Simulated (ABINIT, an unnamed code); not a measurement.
**Converging GW for YOF (P4/nmm) in ABINIT**

Wanted: a converged G0W0 gap of YOF (P4/nmm), or an estimate of the limit.

Calculated with ABINIT 10.8.3; LDA and many-body steps on it, plane waves.

## (1) The starting structure

The structure is tetragonal, space group P4/nmm (No. 129). The conventional cell has a = 3.832 Å, b = 3.832 Å, c = 5.447 Å, α = 90.00°, β = 90.00°, γ = 90.00°. Nearest to Y lie 4 O at 2.24 Å and 4 F at 2.48 Å. O has 4 Y at 2.24 Å nearest. Nearest to F lie 4 Y at 2.48 Å. Farther neighbours and most contacts between anions are not listed.

Structure file:

```cif
data_structure
_symmetry_space_group_name_H-M 'P 1'
_symmetry_Int_Tables_number 1
_cell_length_a 3.8323
_cell_length_b 3.8323
_cell_length_c 5.4467
_cell_angle_alpha 90.000
_cell_angle_beta 90.000
_cell_angle_gamma 90.000
_cell_volume 79.99
loop_
_atom_site_label
_atom_site_type_symbol
_atom_site_fract_x
_atom_site_fract_y
_atom_site_fract_z
_atom_site_occupancy
Y1 Y 0.50000 0.00000 0.71148 1
Y2 Y 0.00000 0.50000 0.28852 1
O3 O 0.00000 0.00000 0.50000 1
O4 O 0.50000 0.50000 0.50000 1
F5 F 0.50000 0.50000 0.00000 1
F6 F 0.00000 0.00000 0.00000 1
```

The cell and positions are those that the Materials Project relaxed with its own functionals (PBE, PBE+U or r2SCAN), kept fixed.

## (2) Empty states on the mesh, 4×4×2 mesh, 288 bands

This step: ABINIT 10.8.3; DFT, LDA, plane waves, norm-conserving pseudopotentials.

The sums over transitions need many empty states on a uniform mesh; this step solves for them.

Contents of run.abi:

```
acell 3*1.0 Angstrom
rprim 
  3.832268950000 0.000000000000 0.000000000000
  0.000000000000 3.832268950000 0.000000000000
  0.000000000000 0.000000000000 5.446658780000
ntypat 3
znucl 39 8 9
natom 6
typat 1 1 2 2 3 3
xred 
  0.500000000000 0.000000000000 0.711475520000
  0.000000000000 0.500000000000 0.288524480000
  0.000000000000 0.000000000000 0.500000000000
  0.500000000000 0.500000000000 0.500000000000
  0.500000000000 0.500000000000 0.000000000000
  0.000000000000 0.000000000000 0.000000000000
pp_dirpath "pseudos"
pseudos "Y.upf, O.upf, F.upf"
ecut 36
ngkpt 4 4 2
nshiftk 1
shiftk 0 0 0
kptopt 1
chksymbreak 0
iscf -2
irdden 1
istwfk *1
nband 288
nbdbuf 26
tolwfr 1e-09
nstep 60
prtvol 0
indata_prefix "in"
outdata_prefix "out"
tmpdata_prefix "tmp"
```

The run is started by

```sh
OMP_NUM_THREADS=1 mpirun -n 4 abinit run.abi > log
```

Numbers of over 12 decimals in the logs are rounded to 6 here.

The log of the run:

```text
.Version 10.8.3 of ABINIT. v10.8.2 released Aug 2026.

 Symmetries : space group P4/n m m (#129); Bravais tP (primitive tetrag.)
[... echo of the input left out ...]
== DATASET  1 ==================================================================
-   mpi_nproc: 4, omp_nthreads: 1 (-1 if OMP is not activated)

--- !DatasetInfo
iteration_state: {dtset: 1, }
dimensions: {natom: 6, nkpt: 12, mband: 288, nsppol: 1, nspinor: 1, nspden: 1, mpw: 5612, }
cutoff_energies: {ecut:  36.0, pawecutdg:  -1.0, }
[...]
4.40294    4.40629    4.40629    4.43490    4.43490    4.43561    4.47740    4.48444
   4.50186    4.50570    4.51744    4.52447    4.52678    4.53836    4.54826    4.55267
 prteigrs : prtvol=0 or 1, do not print more k-points.

== END DATASET(S) ==============================================================
================================================================================

 -outvars: echo values of variables after computation  --------
            nband         288
             nkpt          12
          spgroup         129
 [... the other variables as echoed above ...]

 Calculation completed.
```

Elapsed: 3.7 min, on 4 MPI ranks of Intel Xeon Platinum 8559C (Emerald Rapids), shared host; peak memory 0.69 GiB.

This step gave:

* gap: 4.823 eV
* k of the valence top: 0.25, 0.25, 0.5
* k of the conduction bottom: 0, 0, 0
* least direct gap: 5.073 eV
* k points computed: 12
* lowest point of the top converged band, above the valence top: 108.1832 eV

On this mesh the gap is 4.823 eV.

The density comes from a self-consistent run that is not shown.

## (3) Screening, 4×4×2 mesh, 53 bands, screening to 76.2 eV

The RPA dielectric matrix is built and inverted for each q.

This step: RPA screening on LDA, plane waves, norm-conserving pseudopotentials.

run.abi: that of step 2 with these lines changed.

```diff
@@ -24,10 +24,11 @@
 chksymbreak 0
-iscf -2
-irdden 1
 istwfk *1
-nband 288
-nbdbuf 26
-tolwfr 1e-09
-nstep 60
-prtvol 0
+occopt 1
+irdwfk 1
+optdriver 3
+nband 53
+ecuteps 2.8
+inclvkb 2
+awtr 1
+symchi 1
 indata_prefix "in"
```

The log of the run:

```text
.Version 10.8.3 of ABINIT. v10.8.2 released Aug 2026.

 Symmetries : space group P4/n m m (#129); Bravais tP (primitive tetrag.)
[... echo of the input left out ...]
== DATASET  1 ==================================================================
-   mpi_nproc: 4, omp_nthreads: 1 (-1 if OMP is not activated)

--- !DatasetInfo
iteration_state: {dtset: 1, }
dimensions: {natom: 6, nkpt: 12, mband: 53, nsppol: 1, nspinor: 1, nspden: 1, mpw: 5612, }
cutoff_energies: {ecut:  36.0, pawecutdg:  -1.0, }
electrons: {nelect:   4.80000000E+01, charge:   0.00000000E+00, occopt:   1.00000000E+00, tsmear:   1.00000000E-02, }

 SCREENING: Calculation of the susceptibility and dielectric matrices

 Based on a program developped by R.W. Godby, V. Olevano, G. Onida, and L. Reining.
 Incorporated in ABINIT by V. Olevano, G.-M. Rignanese, and M. Torrent.
.Using double precision arithmetic ; gwpc =  8

[... cell and pseudopotentials left out ...]
--------------------------------------------------------------------------------

 ==== K-mesh for the wavefunctions ====
 Number of points in the irreducible wedge :    12
[... list of points left out ...]
 Together with 16 symmetry operations and time-reversal symmetry
 yields    32 points in the full Brillouin Zone.

 ==== Q-mesh for the screening function ====
 Number of points in the irreducible wedge :    12
[... list of points left out ...]
 Together with 16 symmetry operations and time-reversal symmetry
 yields    32 points in the full Brillouin Zone.

 setmesh: FFT mesh size selected  =    30x   30x   40
          total number of points  =        36000

 vcoul_init : cutoff-mode = AUXILIARY_FUNCTION
 q-points for optical limit:   1
     1)      0.000010    0.000020    0.000030

- screening: taking advantage of time-reversal symmetry
- Maximum band index for partially occupied states nbvw = 24
- Remaining bands to be divided among processors   nbcw = 29
- Number of bands treated by each node ~7

 Number of electrons calculated from density =   48.0000; Expected =   48.0000
 average of density, n =  0.088921
 r_s =    1.3899
 omega_plasma =   28.7645 [eV]

 calculating chi0 at frequencies [eV] :
  1    0.000000E+00    0.000000E+00
  2    0.000000E+00    2.876450E+01

--------------------------------------------------------------------------------
  q-point number  1        q = ( 0.000000, 0.000000, 0.000000) [r.l.u.]
--------------------------------------------------------------------------------
[... chi0 elements left out ...]
 For q-point:  0.000010 0.000020 0.000030
  dielectric constant =   3.2484
  dielectric constant without local fields =   3.5298

  Average fulfillment of the sum rule on Im[epsilon] for q-point    1 :     31.16  [%]
[... wings left out ...]
  q-point number  2        q = ( 0.250000, 0.000000, 0.000000) [r.l.u.]
--------------------------------------------------------------------------------
[... chi0 elements left out ...]
  Average fulfillment of the sum rule on Im[epsilon] for q-point    2 :     47.71  [%]

 [... 10 further q-points ...]
```

It took 31 s on 4 MPI ranks; peak memory 1.4 GiB; 2.1 min of CPU time.

Numbers from this step:

```yaml
eps_infinity_with_local_fields_on_this_mesh_along_the_program_s_q_direction: 3.248
the_same_without_local_fields: 3.530
plasma_frequency: 28.76 eV
plane_waves_in_the_screening_matrix: 123
```

Local fields lower ε∞ by 8 %. On a Γ-centred mesh this coarse the value itself is usually too large, while a short band sum pulls it down.

## (4) 53 bands, 76.2 eV

The self-energy is evaluated for the states that the input lists, and the levels follow from it, in one-shot runs by the linearised quasiparticle equation.

This step: G0W0 on LDA, plane waves, norm-conserving pseudopotentials.

run.abi: that of step 3 with these lines changed.

```diff
@@ -27,8 +27,17 @@
 irdwfk 1
-optdriver 3
+optdriver 4
 nband 53
+gwcalctyp 0
+ecutsigx 36
+symsigma 1
+nkptgw 2
+kptgw 
+  0.2500000000 0.2500000000 0.5000000000
+  0.0000000000 0.0000000000 0.0000000000
+bdgw 
+  23 26
+  23 26
 ecuteps 2.8
-inclvkb 2
-awtr 1
-symchi 1
+irdscr 1
+ppmodel 1
 indata_prefix "in"
```

The log of the run:

```text
.Version 10.8.3 of ABINIT. v10.8.2 released Aug 2026.

 Symmetries : space group P4/n m m (#129); Bravais tP (primitive tetrag.)
[... echo of the input left out ...]
== DATASET  1 ==================================================================
-   mpi_nproc: 4, omp_nthreads: 1 (-1 if OMP is not activated)

--- !DatasetInfo
iteration_state: {dtset: 1, }
dimensions: {natom: 6, nkpt: 12, mband: 53, nsppol: 1, nspinor: 1, nspden: 1, mpw: 5612, }
cutoff_energies: {ecut:  36.0, pawecutdg:  -1.0, }
electrons: {nelect:   4.80000000E+01, charge:   0.00000000E+00, occopt:   1.00000000E+00, tsmear:   1.00000000E-02, }

 SIGMA: Calculation of the GW corrections

 Based on a program developped by R.W. Godby, V. Olevano, G. Onida, and L. Reining.
 Incorporated in ABINIT by V. Olevano, G.-M. Rignanese, and M. Torrent.
.Using double precision arithmetic ; gwpc =  8

[... cell and pseudopotentials left out ...]
--------------------------------------------------------------------------------

 ==== K-mesh for the wavefunctions ====
 Number of points in the irreducible wedge :    12
[... list of points left out ...]
 Together with 16 symmetry operations and time-reversal symmetry
 yields    32 points in the full Brillouin Zone.

 ==== Q-mesh for screening function ====
 Number of points in the irreducible wedge :    12
[... list of points left out ...]
 Together with 16 symmetry operations and time-reversal symmetry
 yields    32 points in the full Brillouin Zone.

 vcoul_init : cutoff-mode = AUXILIARY_FUNCTION
 q-points for optical limit:   1
     1)      0.000010    0.000020    0.000030
 setmesh: FFT mesh size selected  =    40x   40x   60
          total number of points  =        96000

 Number of electrons calculated from density =   48.0000; Expected =   48.0000
 average of density, n =  0.088921
 r_s =    1.3899
 omega_plasma =   28.7645 [eV]

 === KS Band Gaps ===
  >>>> For spin  1
   Minimum direct gap =   5.0731 [eV], located at k-point      :   0.0000  0.0000  0.0000
   Fundamental gap    =   4.8227 [eV], Top of valence bands at :   0.2500  0.2500  0.5000
                                       Bottom of conduction at :   0.0000  0.0000  0.0000
 SIGMA fundamental parameters:
 PLASMON POLE MODEL  1
 number of plane-waves for SigmaX                 5511
 number of plane-waves for SigmaC and W            123
 number of plane-waves for wavefunctions          5511
 number of bands                                    53
 number of independent spin polarizations            1
 number of spinorial components                      1
 number of k-points in IBZ                          12
 number of q-points in IBZ                          12
 number of symmetry operations                      16
 number of k-points in BZ                           32
 number of q-points in BZ                           32
 number of frequencies for dSigma/dE                 9
 frequency step for dSigma/dE [eV]                0.25
 number of omega for Sigma on real axis              0
 max omega for Sigma on real axis  [eV]           0.00
 zcut for avoiding poles [eV]                     0.10

 EPSILON^-1 parameters (SCR file):
 dimension of the eps^-1 matrix on file            123
 dimension of the eps^-1 matrix used               123
 number of plane-waves for wavefunctions          5511
 number of bands                                    53
 number of q-points in IBZ                          12
 number of frequencies                               2
 number of real frequencies                          1
 number of imag frequencies                          1

 matrix elements of self-energy operator (all in [eV])

 Perturbative Calculation

--- !SelfEnergy_ee
iteration_state: {dtset: 1, }
kpoint     : [   0.250,    0.250,    0.500, ]
spin       : 1
KS_gap     :    5.391
QP_gap     :    8.017
Delta_QP_KS:    2.626
data: !SigmaeeData |
     Band     E0 <VxcDFT>   SigX SigC(E0)      Z dSigC/dE  Sig(E)    E-E0       E
       23   3.641 -18.933 -24.535   4.964   0.788  -0.269 -19.436  -0.503   3.138
       24   5.082 -19.753 -24.953   4.840   0.791  -0.264 -20.038  -0.284   4.797
       25  10.473 -12.622  -6.982  -2.918   0.860  -0.163 -10.280   2.341  12.814
       26  11.124 -13.739  -7.725  -2.989   0.852  -0.174 -11.163   2.576  13.700

--- !SelfEnergy_ee
iteration_state: {dtset: 1, }
kpoint     : [   0.000,    0.000,    0.000, ]
spin       : 1
KS_gap     :    5.073
QP_gap     :    7.072
Delta_QP_KS:    1.999
data: !SigmaeeData |
     Band     E0 <VxcDFT>   SigX SigC(E0)      Z dSigC/dE  Sig(E)    E-E0       E
       23   4.831 -19.284 -24.430   4.782   0.791  -0.264 -19.572  -0.288   4.543
       24   4.831 -19.284 -24.430   4.782   0.791  -0.264 -19.572  -0.288   4.543
       25   9.904 -10.716  -5.706  -3.044   0.870  -0.149  -9.005   1.711  11.615
       26  10.613 -13.462  -7.976  -2.748   0.850  -0.176 -11.135   2.328  12.940

== END DATASET(S) ==============================================================
================================================================================

 -outvars: echo values of variables after computation  --------
           etotal      0.0000000000E+00
            nband          53
             nkpt          12
          spgroup         129
 [... the other variables as echoed above ...]

 Calculation completed.
```

The job ended after 5.5 s (4 MPI ranks; peak memory 0.97 GiB).

This step gave:

```
G0W0 gap on the points computed              : 6.818 eV
starting gap on the mesh                     : 4.823 eV
k of the valence top                         : 0.25, 0.25, 0.5
k of the conduction bottom                   : 0, 0, 0
Z at the valence top                         : 0.791
Z at the conduction bottom                   : 0.87
least direct G0W0 gap on the computed points : 7.072 eV
```

The gap on the mesh goes from 4.82 eV to 6.82 eV, a correction of +2.00 eV.

## (5) Screening, 4×4×2 mesh, 121 bands, screening to 141.5 eV

This step: RPA screening on LDA, plane waves, norm-conserving pseudopotentials.

run.abi: that of step 4 with these lines changed.

```diff
@@ -27,17 +27,8 @@
 irdwfk 1
-optdriver 4
-nband 53
-gwcalctyp 0
-ecutsigx 36
-symsigma 1
-nkptgw 2
-kptgw 
-  0.2500000000 0.2500000000 0.5000000000
-  0.0000000000 0.0000000000 0.0000000000
-bdgw 
-  23 26
-  23 26
-ecuteps 2.8
-irdscr 1
-ppmodel 1
+optdriver 3
+nband 121
+ecuteps 5.2
+inclvkb 2
+awtr 1
+symchi 1
 indata_prefix "in"
```

The log of the run:

```text
.Version 10.8.3 of ABINIT. v10.8.2 released Aug 2026.

 Symmetries : space group P4/n m m (#129); Bravais tP (primitive tetrag.)
[... echo of the input left out ...]
== DATASET  1 ==================================================================
-   mpi_nproc: 4, omp_nthreads: 1 (-1 if OMP is not activated)

--- !DatasetInfo
iteration_state: {dtset: 1, }
dimensions: {natom: 6, nkpt: 12, mband: 121, nsppol: 1, nspinor: 1, nspden: 1, mpw: 5612, }
cutoff_energies: {ecut:  36.0, pawecutdg:  -1.0, }
electrons: {nelect:   4.80000000E+01, charge:   0.00000000E+00, occopt:   1.00000000E+00, tsmear:   1.00000000E-02, }

 SCREENING: Calculation of the susceptibility and dielectric matrices

 Based on a program developped by R.W. Godby, V. Olevano, G. Onida, and L. Reining.
 Incorporated in ABINIT by V. Olevano, G.-M. Rignanese, and M. Torrent.
.Using double precision arithmetic ; gwpc =  8

[... cell and pseudopotentials left out ...]
--------------------------------------------------------------------------------

 ==== K-mesh for the wavefunctions ====
 Number of points in the irreducible wedge :    12
[... list of points left out ...]
 Together with 16 symmetry operations and time-reversal symmetry
 yields    32 points in the full Brillouin Zone.

 ==== Q-mesh for the screening function ====
 Number of points in the irreducible wedge :    12
[... list of points left out ...]
 Together with 16 symmetry operations and time-reversal symmetry
 yields    32 points in the full Brillouin Zone.

 setmesh: FFT mesh size selected  =    30x   30x   40
          total number of points  =        36000

 vcoul_init : cutoff-mode = AUXILIARY_FUNCTION
 q-points for optical limit:   1
     1)      0.000010    0.000020    0.000030

- screening: taking advantage of time-reversal symmetry
- Maximum band index for partially occupied states nbvw = 24
- Remaining bands to be divided among processors   nbcw = 97
- Number of bands treated by each node ~24

 Number of electrons calculated from density =   48.0000; Expected =   48.0000
 average of density, n =  0.088921
 r_s =    1.3899
 omega_plasma =   28.7645 [eV]

 calculating chi0 at frequencies [eV] :
  1    0.000000E+00    0.000000E+00
  2    0.000000E+00    2.876450E+01

--------------------------------------------------------------------------------
  q-point number  1        q = ( 0.000000, 0.000000, 0.000000) [r.l.u.]
--------------------------------------------------------------------------------
[... chi0 elements left out ...]
 For q-point:  0.000010 0.000020 0.000030
  dielectric constant =   3.2766
  dielectric constant without local fields =   3.6263

  Average fulfillment of the sum rule on Im[epsilon] for q-point    1 :     58.90  [%]
[... wings left out ...]
  q-point number  2        q = ( 0.250000, 0.000000, 0.000000) [r.l.u.]
--------------------------------------------------------------------------------
[... chi0 elements left out ...]
  Average fulfillment of the sum rule on Im[epsilon] for q-point    2 :     69.34  [%]

 [... 10 further q-points ...]
```

The job ended after 1.7 min (4 MPI ranks; peak memory 1.9 GiB).

This step gave:

```yaml
eps_infinity_with_local_fields_on_this_mesh_along_the_program_s_q_direction: 3.277
the_same_without_local_fields: 3.626
plasma_frequency: 28.76 eV
plane_waves_in_the_screening_matrix: 319
```

(Part 1 of 2 ends here.)

[Paths, hosts, dates, memory and timing lines, banners, echoed tables and standing remarks are left out of the program output.]

[Logs are printed without paths, hosts, clocks, repeated set-up lines and the standing remarks that a program may print on its own settings, such as how far it seeks lower states.]

[Runs of the session that timed out or met a known fault of the program may be left out.]

[Hosts, paths, dates, database ids (printed as entryN), source tags and the programs' standing remarks are cut or masked in the printed files.]

[G0W0 gaps are taken among the corrected bands and points alone; a level outside them can change the order at an edge.]

[Where the unnamed code stands beside ABINIT at settings called matched, ABINIT's density can come from a denser mesh and the files from another edition; pairs whose starting gaps differed by over 0.03 eV were left out, so agreement reads better than it is.]
